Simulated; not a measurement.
**Collinear magnetic orders of EuGe3Pt**

Wanted: the moments of EuGe3Pt and the energy of each order that was tried.

Calculated with an electronic-structure code; LDA with U = 6 eV on Eu f; plane-wave spin-polarised DFT, collinear, default PAW files, self-consistent single point.

In doubt: couplings from runs with rigid moments are approximate, which bears on exchange couplings and what follows from them.

## 1. The structure

It takes space group I4mm (No. 107, tetragonal). The conventional cell has a = 4.463 Å, b = 4.463 Å, c = 10.062 Å, α = 90.00°, β = 90.00°, γ = 90.00°. Nearest to Eu lie 12 Ge at 3.30 to 3.41 Å and 5 Pt at 3.49 to 3.55 Å. Nearest to Ge lie 1 Pt at 2.45 Å and 4 Ge at 2.68 Å and 4 Eu at 3.30 Å. Ge has 2 Pt at 2.49 Å and 6 Ge at 2.68 to 3.16 Å and 4 Eu at 3.31 to 3.41 Å nearest. Nearest to Pt lie 5 Ge at 2.45 to 2.49 Å and 5 Eu at 3.49 to 3.55 Å. Farther neighbours are not listed.

## 2. Order 1, typed as ferro +

The first start has every moment pointing the same way.

Contents of input.yaml:

```yaml
crystal:
  lattice:
    - [-2.23165, 2.23165, 5.03125]
    - [2.23165, -2.23165, 5.03125]
    - [2.23165, 2.23165, -5.03125]
  atoms:
    - { symbol: Eu, position: [0.0, 0.0, 0.0], spin: 7.0 }
    - { symbol: Ge, position: [0.4045, 0.4045, 0.0] }
    - { symbol: Ge, position: [0.75688, 0.25688, 0.5] }
    - { symbol: Ge, position: [0.25688, 0.75688, 0.5] }
    - { symbol: Pt, position: [0.64751, 0.64751, 0.0] }
magnetization:
  spin_polarized: true
kpoints:
  mp_grid: { grid: [12, 12, 12] }
hamiltonian:
  xc: lda
  hubbard:
    sites: [{ species: Eu, l: f, u_eff: 6.0 }]
    projectors: ortho-atomic
scf:
  occupations: { method: fermi_dirac, width: 0.1 }
  lower_state_search: "off"
checkpoint:
  write: ground.run
  compress: false
  write_wavefunctions: false
  write_every: 100000
```

Run with:

```console
dft run input.yaml --threads 4 --pin off --max-ram 8192MiB --backend cpu --events-out ev --progress --plain --runs-dir out
```

Numbers of over 12 decimals in the logs are rounded to 6 here.

The log of the run:

```text
Engine: dft, x86_64-unknown-linux-gnu
Pseudopotentials: kind: paw
Pseudopotential: Eu, paw, valence charge 17, recommended cutoff 420 eV (normal), Eu.paw
Pseudopotential: Ge, paw, valence charge 14, recommended cutoff 420 eV (normal), Ge.paw
Pseudopotential: Pt, paw, valence charge 18, recommended cutoff 420 eV (normal), Pt.paw
Functional definition: SPW92
  exchange = slater_x
  correlation = pw_c
Crystal: 5 atoms, lattice volume = 100.228 Å³
Basis set: ecut = 420 eV, 1977 PW (Γ)
Bands: 51, of which v1, the nominal top of the filled ones, is band 39 counted from 1 (38 counted from 0)
Symmetry: 8 space group operations
Space group: I4mm (ITA 107), of the structure as read, at distance tolerance 4.6e-5 Å
Magnetic group: BNS 107.227 (UNI 887), of the structure as read, at distance tolerance 4.6e-5 Å
k-points: 163 of 1728 (time reversal used)
Non-local potential: Eu, projectors of the file, l = 0: 3, l = 1: 2, l = 2: 2, l = 3: 3
Non-local potential: Ge, projectors of the file, l = 0: 2, l = 1: 2, l = 2: 3, l = 3: 1
Non-local potential: Pt, projectors of the file, l = 0: 3, l = 1: 2, l = 2: 2, l = 3: 1
PAW form: soft (Blöchl's): semilocal exchange-correlation on the pseudo side does not see the compensation charge
PAW frozen core: Eu, regenerated for the run's functional, and the local potential with it (the file was generated under x = pbe(κ = 0.804, μ = 0.219515), c = pbe(β = 0.066725))
PAW frozen core: Ge, regenerated for the run's functional, and the local potential with it (the file was generated under x = pbe(κ = 0.804, μ = 0.219515), c = pbe(β = 0.066725))
PAW frozen core: Pt, regenerated for the run's functional, and the local potential with it (the file was generated under x = pbe(κ = 0.804, μ = 0.219515), c = pbe(β = 0.066725))
PAW one-centre angular grid: Eu, 590 points (default); XC on 64 Gauss nodes
PAW one-centre angular grid: Ge, 590 points (default); XC on 64 Gauss nodes
PAW one-centre angular grid: Pt, 590 points (default); XC on 64 Gauss nodes
Initial density: superposition of atomic densities (chi_scale 0.1, normalization cell)
Starting moments: Σ|m| = 7 μB on 1 of 5 sites
Initial wavefunctions: pseudopotential atomic-orbital guess
Functional: x = slater, c = lda
SCF iter   1: F=—  HF=-33460.530993 eV  |F-HF|=—  |Δ(HF+E_count)|=         —  Δρ=2.10e-1 (↑2.10e-1 ↓1.57e-1)  dr2=9.10e0  dr2_m=3.00e1  M=7.204 μB ∫|m|=7.451 μB  β_m=1.00  ethr=3.10e-3  ⟨swp⟩=6.5  Hψ=55945  notcnv=0  defer=1
preconditioner: auto → Kerker (q_TF=auto, 2.611 Å⁻¹)  [metal: Δε(μ)=0.012 eV  Ē_g=18.206 eV  σ=0.100 eV  W_gap=0.03  n_scr=32 (ndim 8)  ℏωp=30.4 eV  f_vac=0.000  D(μ)=1.57/eV (n_scr^D=10)]
spin=Collinear: Kerker preconditioning applied to the charge; magnetization (m = ρ↑ − ρ↓) channel mixes plain (no charge-response kernel on spin).
SCF iter   2: F=—  HF=-33452.809198 eV  |F-HF|=—  |Δ(HF+E_count)|=    7.72e0  Δρ=4.03e-2 (↑4.03e-2 ↓1.97e-2)  dr2=1.63e0  dr2_m=5.59e-1  M=7.046 μB ∫|m|=7.261 μB  β_m=1.00  ethr=3.10e-3  ⟨swp⟩=3.0  Hψ=40460  notcnv=0  defer=1442
SCF iter   3: F=—  HF=-33455.277969 eV  |F-HF|=—  |Δ(HF+E_count)|=    2.47e0  Δρ=1.16e-2 (↑1.16e-2 ↓6.66e-3)  dr2=2.45e-1  dr2_m=1.78e-2  M=7.006 μB ∫|m|=7.181 μB  β_m=1.00  ethr=2.12e-3  ⟨swp⟩=3.5  Hψ=26357  notcnv=0  defer=1538
SCF iter   4: F=—  HF=-33458.163646 eV  |F-HF|=—  |Δ(HF+E_count)|=    2.89e0  Δρ=8.35e-3 (↑8.35e-3 ↓4.85e-3)  dr2=1.28e-1  dr2_m=1.90e-2  M=6.977 μB ∫|m|=7.132 μB  β_m=0.30  ethr=3.18e-4  ⟨swp⟩=3.2  Hψ=34781  notcnv=0  defer=1388
SCF iter   5: F=—  HF=-33459.900835 eV  |F-HF|=—  |Δ(HF+E_count)|=    1.74e0  Δρ=4.29e-3 (↑1.83e-3 ↓4.29e-3)  dr2=1.39e-2  dr2_m=6.95e-3  M=6.991 μB ∫|m|=7.141 μB  β_m=1.00  ethr=1.66e-4  ⟨swp⟩=2.2  Hψ=29276  notcnv=0  defer=1388
SCF iter   6: F=—  HF=-33460.545792 eV  |F-HF|=—  |Δ(HF+E_count)|=   6.45e-1  Δρ=2.82e-3 (↑2.82e-3 ↓1.62e-3)  dr2=5.57e-3  dr2_m=2.78e-3  M=6.981 μB ∫|m|=7.128 μB  β_m=0.30  ethr=1.81e-5  ⟨swp⟩=2.5  Hψ=33155  notcnv=0  defer=1389
SCF iter   7: F=—  HF=-33460.790676 eV  |F-HF|=—  |Δ(HF+E_count)|=   2.45e-1  Δρ=4.39e-3 (↑4.39e-3 ↓8.93e-4)  dr2=1.13e-2  dr2_m=6.08e-3  M=6.972 μB ∫|m|=7.118 μB  β_m=0.30  ethr=7.23e-6  ⟨swp⟩=2.3  Hψ=29768  notcnv=0  defer=1389
SCF iter   8: F=—  HF=-33460.895508 eV  |F-HF|=—  |Δ(HF+E_count)|=   1.05e-1  Δρ=1.65e-3 (↑1.65e-3 ↓9.56e-4)  dr2=5.72e-4  dr2_m=1.53e-3  M=6.980 μB ∫|m|=7.124 μB  β_m=1.00  ethr=7.23e-6  ⟨swp⟩=2.0  Hψ=27750  notcnv=0  defer=1389
SCF iter   9: F=—  HF=-33460.955755 eV  |F-HF|=—  |Δ(HF+E_count)|=   6.02e-2  Δρ=3.27e-4 (↑3.27e-4 ↓1.60e-4)  dr2=9.49e-5  dr2_m=3.97e-5  M=6.982 μB ∫|m|=7.126 μB  β_m=1.00  ethr=7.42e-7  ⟨swp⟩=2.5  Hψ=30026  notcnv=0  defer=1389
SCF iter  10: F=—  HF=-33460.980183 eV  |F-HF|=—  |Δ(HF+E_count)|=   2.44e-2  Δρ=1.61e-4 (↑9.37e-5 ↓1.61e-4)  dr2=1.59e-5  dr2_m=9.15e-6  M=6.983 μB ∫|m|=7.126 μB  β_m=0.30  ethr=1.23e-7  ⟨swp⟩=3.0  Hψ=32781  notcnv=0  defer=1386
Mixer restart at iter 10: flushing history
spin-set hold released at iteration 10 (settled: charge residual and site-moment steps within their bounds): the magnetisation degrees of freedom join the quasi-Newton model from the next iteration; the mixer history was flushed
SCF iter  11: F=—  HF=-33460.992186 eV  |F-HF|=—  |Δ(HF+E_count)|=   1.20e-2  Δρ=2.30e-4 (↑1.18e-4 ↓2.30e-4)  dr2=4.41e-5  dr2_m=1.63e-5  M=6.984 μB ∫|m|=7.126 μB  β_m=0.65  ethr=2.06e-8  ⟨swp⟩=3.0  Hψ=28693  notcnv=0  defer=1386
SCF iter  12: F=—  HF=-33461.004356 eV  |F-HF|=—  |Δ(HF+E_count)|=   1.22e-2  Δρ=4.86e-4 (↑4.86e-4 ↓1.34e-4)  dr2=9.66e-5  dr2_m=8.76e-5  M=6.982 μB ∫|m|=7.124 μB  β_m=0.55  ethr=2.06e-8  ⟨swp⟩=3.1  Hψ=39666  notcnv=0  defer=1386
SCF iter  13: F=—  HF=-33461.004298 eV  |F-HF|=—  |Δ(HF+E_count)|=   5.79e-5  Δρ=1.10e-4 (↑1.10e-4 ↓1.09e-4)  dr2=4.17e-7  dr2_m=1.10e-5  M=6.983 μB ∫|m|=7.125 μB  β_m=0.74  ethr=2.06e-8  ⟨swp⟩=2.1  Hψ=26694  notcnv=0  defer=1386
SCF iter  14: F=—  HF=-33461.004308 eV  |F-HF|=—  |Δ(HF+E_count)|=   9.56e-6  Δρ=6.30e-5 (↑6.30e-5 ↓2.60e-5)  dr2=9.98e-7  dr2_m=1.80e-6  M=6.983 μB ∫|m|=7.125 μB  β_m=0.87  ethr=5.42e-10  ⟨swp⟩=2.5  Hψ=28066  notcnv=0  defer=1386
SCF iter  15: F=-33461.004308 eV  HF=-33461.004308 eV  |F-HF|=2.40e-8  |Δ(HF+E_count)|=   2.22e-7  Δρ=2.54e-6 (↑2.54e-6 ↓1.85e-6)  dr2=2.11e-8  dr2_m=2.12e-10  M=6.983 μB ∫|m|=7.125 μB  ethr=1.30e-10  ⟨swp⟩=10.2  Hψ=76046  notcnv=0
SCF 1 converged in 15 iterations: F = -33461.004308 eV  dr2 = 2.11e-8
  greatest PAW one-centre occupation: 1.000 electrons in one spin orbital (limit 2), on the Eu atom at site 0 (counted from 0), in its partial waves of l = 0
SCF converged after 15 iterations
Magnetization: 6.9833 μB (41.9916 up, 35.0084 down)
Absolute magnetization: 7.1243 μB (∫|ρ↑−ρ↓|, with the PAW one-centre terms)
Spin contamination: 0.0888 ħ² per cell (⟨S²⟩ above its minimum at these occupations)
Per-site moments (μB) at R_I (Å): [(6.916902, 1.360874), (-0.00876584, 1.008681), (-0.010490, 1.026407), (-0.010490, 1.026407), (-0.017140, 1.008681)]
Free energy (F): -33461.004308 eV
Harris-Foulkes:  -33461.004308 eV  (|F-HF|=2.40e-8)
Internal energy: -33460.953675 eV  (E = F + TS)
E sigma→0 (E₀):  -33460.978991 eV
Entropy (-TS):   -0.050633 eV (-10.127 meV/atom)
Fermi energy:    13.397153 eV
--- Per-component energies (eV) ---
  E_band       = -540.920149
  E_kinetic    = 1327.153713
  E_local      = -10406.383778  (includes V_loc(G=0)·N_el)
  E_nonlocal   = 1954.853992
  E_hartree    = 4390.237032
  E_xc         = -663.969445
  E_vxc        = -703.566645  (∫ρ·V_xc dr)
  E_hubbard    = 0.206832  (on-site DFT+U / exact-exchange correction)
  E_vhub       = -20.444952  (the Hubbard potential's part of the band-sum identity)
  E_paw        = -21191.473487  (= ΣΔE_a)
  E_vpaw       = -1473.010436  (= ΣTr[D̂ρ^β])
  E_aug_tail   = 0.001051  (compensation charges beyond the density's cutoff)
  E_ewald      = -8878.903322
  E_core_change = 7.323737  (= ΣΔE_core)
  E_smearing   = -0.050633  (= −TS)
  E_closure    = 0.000000  (closes the sum)
  Σ components = -33461.004308   (vs F -33461.004308, Δ=0.00e0)
Occupation matrices written to <dir>
```

Wall time 1.8 min (4 threads of Intel Xeon Platinum 8259CL at 2.50GHz (Skylake/Cascade Lake), shared host); peak memory 1.6 GiB; 6.7 min of CPU time.

Site moment by atom:

```
atom  site moment (μB)
 Eu1              6.92
 Ge2             -0.01
 Ge3             -0.01
 Ge4             -0.01
 Pt5             -0.02
```

The run ends ferromagnetic, with moments up to 6.92 μB.

## 3. Run 2 (antiferro q=(0,0,1/2) +−)

Wavevectors q are in fractions of the reciprocal vectors of the first cell as typed.

Now an order with opposed moments, at the same cutoff and smearing.

The cell is doubled to 10 atoms to hold this order.

input.yaml, the sections that differ from step 2:

```yaml
crystal:
  lattice:
    - [-2.23165, 2.23165, 5.03125]
    - [2.23165, -2.23165, 5.03125]
    - [4.4633, 4.4633, -10.0625]
  atoms:
    - { symbol: Eu, position: [0.0, 0.0, 0.0], spin: 7.0 }
    - { symbol: Eu, position: [0.0, 0.0, 0.5], spin: -7.0 }
    - { symbol: Ge, position: [0.4045, 0.4045, 0.0] }
    - { symbol: Ge, position: [0.4045, 0.4045, 0.5] }
    - { symbol: Ge, position: [0.75688, 0.25688, 0.25] }
    - { symbol: Ge, position: [0.75688, 0.25688, 0.75] }
    - { symbol: Ge, position: [0.25688, 0.75688, 0.25] }
    - { symbol: Ge, position: [0.25688, 0.75688, 0.75] }
    - { symbol: Pt, position: [0.64751, 0.64751, 0.0] }
    - { symbol: Pt, position: [0.64751, 0.64751, 0.5] }
kpoints:
  mp_grid: { grid: [12, 12, 6] }
# magnetization, hamiltonian, scf, checkpoint: as in step 2
```

The log of the run:

```text
[...]
Crystal: 10 atoms, lattice volume = 200.456 Å³
Basis set: ecut = 420 eV, 3927 PW (Γ)
Bands: 101, of which v1, the nominal top of the filled ones, is band 77 counted from 1 (76 counted from 0)
Symmetry: 4 space group operations
[...]
k-points: 154 of 864 (time reversal used)
[...]
Starting moments: Σ|m| = 14 μB on 2 of 10 sites
Starting magnetic order: antiferromagnet; a translation exchanges its spin sublattices: spin-degenerate at every k-point
[...]
SCF iter   1: F=—  HF=-66921.160657 eV  |F-HF|=—  |Δ(HF+E_count)|=         —  Δρ=1.86e-1 (↑1.86e-1 ↓1.86e-1)  dr2=1.83e1  dr2_m=6.00e1  M=0.000 μB ∫|m|=14.866 μB  β_m=1.00  ethr=3.10e-3  ⟨swp⟩=5.2  Hψ=50537  notcnv=0  defer=562
[...]
SCF iter  16: F=-66922.009865 eV  HF=-66922.009865 eV  |F-HF|=6.81e-9  |Δ(HF+E_count)|=   1.38e-7  Δρ=1.98e-6 (↑1.98e-6 ↓1.98e-6)  dr2=8.71e-9  dr2_m=5.83e-9  M=0.000 μB ∫|m|=14.225 μB  ethr=5.63e-11  ⟨swp⟩=4.0  Hψ=38075  notcnv=0
SCF 1 converged in 16 iterations: F = -66922.009865 eV  dr2 = 8.71e-9
[...]
SCF converged after 16 iterations
Magnetization: 0.0000 μB (77.0000 up, 77.0000 down)
Absolute magnetization: 14.2275 μB (∫|ρ↑−ρ↓|, with the PAW one-centre terms)
[...]
Per-site moments (μB) at R_I (Å): [(6.922093, 1.360874), (-6.922093, 1.360874), (0.00111877, 1.008681), (-0.00111877, 1.008681), (1.7673813322638838e-16, 1.026407), (-1.4353918271605136e-16, 1.026407), (-5.095388106221417e-16, 1.026407), (2.7548336457262166e-16, 1.026407), (-0.00414016, 1.008681), (0.00414016, 1.008681)]
Free energy (F): -66922.009865 eV
[...]
Internal energy: -66921.908783 eV  (E = F + TS)
E sigma→0 (E₀):  -66921.959324 eV
Entropy (-TS):   -0.101082 eV (-10.108 meV/atom)
Fermi energy:    13.398836 eV
[...]
Occupation matrices written to <dir>
```

Wall time 3.2 min (4 threads); peak memory 4.2 GiB; 12 min of CPU time.

Site moment by atom:

```
atom  site moment (μB)
 Eu1              6.92
 Eu2             -6.92
 Ge3              0.00
 Ge4              0.00
 Ge5              0.00
 Ge6              0.00
 Ge7              0.00
 Ge8              0.00
 Pt9              0.00
Pt10              0.00
```

The run ends antiferromagnetic, with moments up to 6.92 μB, 0.125 meV an atom below the first run in free energy.

## 4. Start 3: antiferro q=(1/2,1/2,1/2) +−

The density is converged from the given moments; the state reached depends on that start.

This order needs a doubled cell of 10 atoms.

This run holds the same structure in another cell (a 5.939 → 11.878 Å, b 5.939 → 10.062 Å, c 11.878 → 4.463 Å, α 135.9 → 90.0°, β 135.9 → 67.9°, γ 64.2 → 32.1°).

input.yaml, the sections that differ from step 3:

```yaml
crystal:
  lattice:
    - [-4.4633, 4.4633, 10.0625]
    - [0.0, 0.0, 10.0625]
    - [0.0, 4.4633, 0.0]
  atoms:
    - { symbol: Eu, position: [0.0, 0.0, 0.0], spin: 7.0 }
    - { symbol: Eu, position: [0.5, 0.0, 0.0], spin: -7.0 }
    - { symbol: Ge, position: [0.0, 0.4045, 0.0] }
    - { symbol: Ge, position: [0.5, 0.4045, 0.0] }
    - { symbol: Ge, position: [0.0, 0.25688, 0.5] }
    - { symbol: Ge, position: [0.5, 0.25688, 0.5] }
    - { symbol: Ge, position: [0.5, 0.75688, 0.5] }
    - { symbol: Ge, position: [0.0, 0.75688, 0.5] }
    - { symbol: Pt, position: [0.0, 0.64751, 0.0] }
    - { symbol: Pt, position: [0.5, 0.64751, 0.0] }
kpoints:
  mp_grid: { grid: [6, 12, 12] }
# magnetization, hamiltonian, scf, checkpoint: as in step 3
```

The log of the run:

```text
[...]
Free energy (F): -66922.013818 eV
[...]
Internal energy: -66921.912995 eV  (E = F + TS)
E sigma→0 (E₀):  -66921.963406 eV
Entropy (-TS):   -0.100823 eV (-10.082 meV/atom)
Fermi energy:    13.398410 eV
[...]
Occupation matrices written to <dir>
[key lines of the parts left out:]
SCF converged after 18 iterations
Magnetization: 0.0000 μB (77.0000 up, 77.0000 down)
```

Elapsed: 2.4 min, on 4 threads; peak memory 3 GiB.

Site moment by atom:

```
atom  site moment (μB)
 Eu1              6.92
 Eu2             -6.92
 Ge3              0.00
 Ge4              0.00
 Ge5              0.00
 Ge6              0.00
 Ge7              0.00
 Ge8              0.00
 Pt9              0.01
Pt10             -0.01
```

The run ends antiferromagnetic, with moments up to 6.92 μB, 0.520 meV an atom below the first run in free energy.

## 5. Start 4: antiferro q=(0,1/2,0) +−

The density is converged from the given moments; the state reached depends on that start.

The cell is doubled to 10 atoms to hold this order.

This run holds the same structure in another cell (a 11.878 → 5.939 Å, b 10.062 → 11.878 Å, c 4.463 → 5.939 Å, α 90.0 → 135.9°, β 67.9 → 135.9°, γ 32.1 → 64.2°).

input.yaml, the sections that differ from step 4:

```yaml
crystal:
  lattice:
    - [-2.23165, 2.23165, 5.03125]
    - [4.4633, -4.4633, 10.0625]
    - [2.23165, 2.23165, -5.03125]
  atoms:
    - { symbol: Eu, position: [0.0, 0.0, 0.0], spin: 7.0 }
    - { symbol: Eu, position: [0.0, 0.5, 0.0], spin: -7.0 }
    - { symbol: Ge, position: [0.4045, 0.20225, 0.0] }
    - { symbol: Ge, position: [0.4045, 0.70225, 0.0] }
    - { symbol: Ge, position: [0.75688, 0.12844, 0.5] }
    - { symbol: Ge, position: [0.75688, 0.62844, 0.5] }
    - { symbol: Ge, position: [0.25688, 0.37844, 0.5] }
    - { symbol: Ge, position: [0.25688, 0.87844, 0.5] }
    - { symbol: Pt, position: [0.64751, 0.323755, 0.0] }
    - { symbol: Pt, position: [0.64751, 0.823755, 0.0] }
kpoints:
  mp_grid: { grid: [12, 6, 12] }
# magnetization, hamiltonian, scf, checkpoint: as in step 4
```

The log of the run:

```text
[...]
Crystal: 10 atoms, lattice volume = 200.456 Å³
Basis set: ecut = 420 eV, 3921 PW (Γ)
Bands: 101, of which v1, the nominal top of the filled ones, is band 77 counted from 1 (76 counted from 0)
Symmetry: 2 space group operations
[...]
k-points: 242 of 864 (time reversal used)
[...]
Starting moments: Σ|m| = 14 μB on 2 of 10 sites
[...]
Free energy (F): -66922.011121 eV
[...]
Internal energy: -66921.910187 eV  (E = F + TS)
E sigma→0 (E₀):  -66921.960654 eV
Entropy (-TS):   -0.100934 eV (-10.093 meV/atom)
Fermi energy:    13.397926 eV
[...]
Occupation matrices written to <dir>
[key lines of the parts left out:]
SCF converged after 16 iterations
Magnetization: 0.0000 μB (77.0000 up, 77.0000 down)
```

Elapsed: 5.2 min, on 4 threads; peak memory 6.3 GiB.

The run ends antiferromagnetic, with moments up to 6.92 μB, 0.250 meV an atom below the first run in free energy.

## 6. Ranking

Lowest of the starts tried; no proof of the ground state. Ranking, by row:

```
                 typed order        final state  order kept  energy over the lowest (meV an atom)  energy (meV a magnetic atom)  largest moment (μB)  net moment (μB a cell)  atoms
antiferro q=(1/2,1/2,1/2) +-  antiferromagnetic         yes                                     0                             0                6.925                       0     10
    antiferro q=(0,1/2,0) +-  antiferromagnetic         yes                                  0.27                         1.348                6.923                       0     10
    antiferro q=(0,0,1/2) +-  antiferromagnetic         yes                                 0.395                         1.976                6.922                       0     10
                     ferro +      ferromagnetic         yes                                  0.52                         2.601                6.917                   6.983      5
```

## 7. Check by the couplings

Couplings from a run on the lowest state (rigid moments), the nearest shells, then any above a tenth of the largest J:

```
 pair  distance (Å)  mean J (meV)  range within the shell (meV)
Eu–Eu          4.46         0.106                             0
Eu–Eu          5.94       -0.0203                             0
Eu–Eu          6.31       -0.0388                             0
Eu–Eu          8.67       -0.0317                             0
Eu–Eu          8.93       -0.0114                             0
Eu–Eu          9.98      -0.00784                             0
Eu–Eu         10.06        0.0542                             0
Eu–Eu         10.72       -0.0354                             0
```

With E = −Σ J e·e over ordered pairs, summed pair by pair out to 11.01 Å, the orders cost (meV a magnetic atom):

```
                 typed order  self-consistent  from the couplings
antiferro q=(1/2,1/2,1/2) +-              0.0                 0.0
    antiferro q=(0,1/2,0) +-              1.3                 1.3
    antiferro q=(0,0,1/2) +-              2.0                 1.8
                     ferro +              2.6                 1.9
```

## 8. Outcome

```json
{
  "lowest state found": "antiferromagnetic (typed antiferro q=(1/2,1/2,1/2) +−)",
  "largest site moment in that state": "6.92 μB",
  "net moment a cell in that state": "0 μB",
  "next state": "antiferromagnetic, 1.35 meV a magnetic atom higher"
}
```

In words: Of the runs that finished, the antiferromagnetic state from the start «antiferro q=(1/2,1/2,1/2) +−» lies lowest, with moments up to 6.92 μB, 1.3 meV a magnetic atom below the next, another antiferromagnetic state. The two lowest states lie so close that the mesh, the functional or spin–orbit coupling could swap them. The moments on Eu change by no more than 1 % between the orders, so they keep their size. The couplings rank the orders as the self-consistent runs do; the largest miss is 0.696 meV, on an order at 2.60 meV.

**Limits.** Only free energies at a smearing of 0.1 eV are compared; with states at the Fermi level the differences shift at zero width. Only 4 distinct collinear end states were compared; further patterns, canted and longer-period orders are not in the ranking. The cell is a database entry; whether it is the phase that this substance takes at low temperature was not checked, so the results belong to this structure alone. The program's own search for lower states was off in the run that this rests on. The 4f shell is half filled, so it carries no orbital moment to first order.

[Logs and program files are shortened in this print: banners, set-up blocks, solver, clock and traceback lines can be left out without a mark of their own.]

[Logs are printed without paths, hosts, clocks, repeated set-up lines and the standing remarks that a program may print on its own settings, such as how far it seeks lower states.]

[Hosts, paths, dates, database ids (printed as entryN), source tags and the programs' standing remarks are cut or masked in the printed files.]

[Where a cell is said to come from a database of computed structures, the database is the Materials Project.]
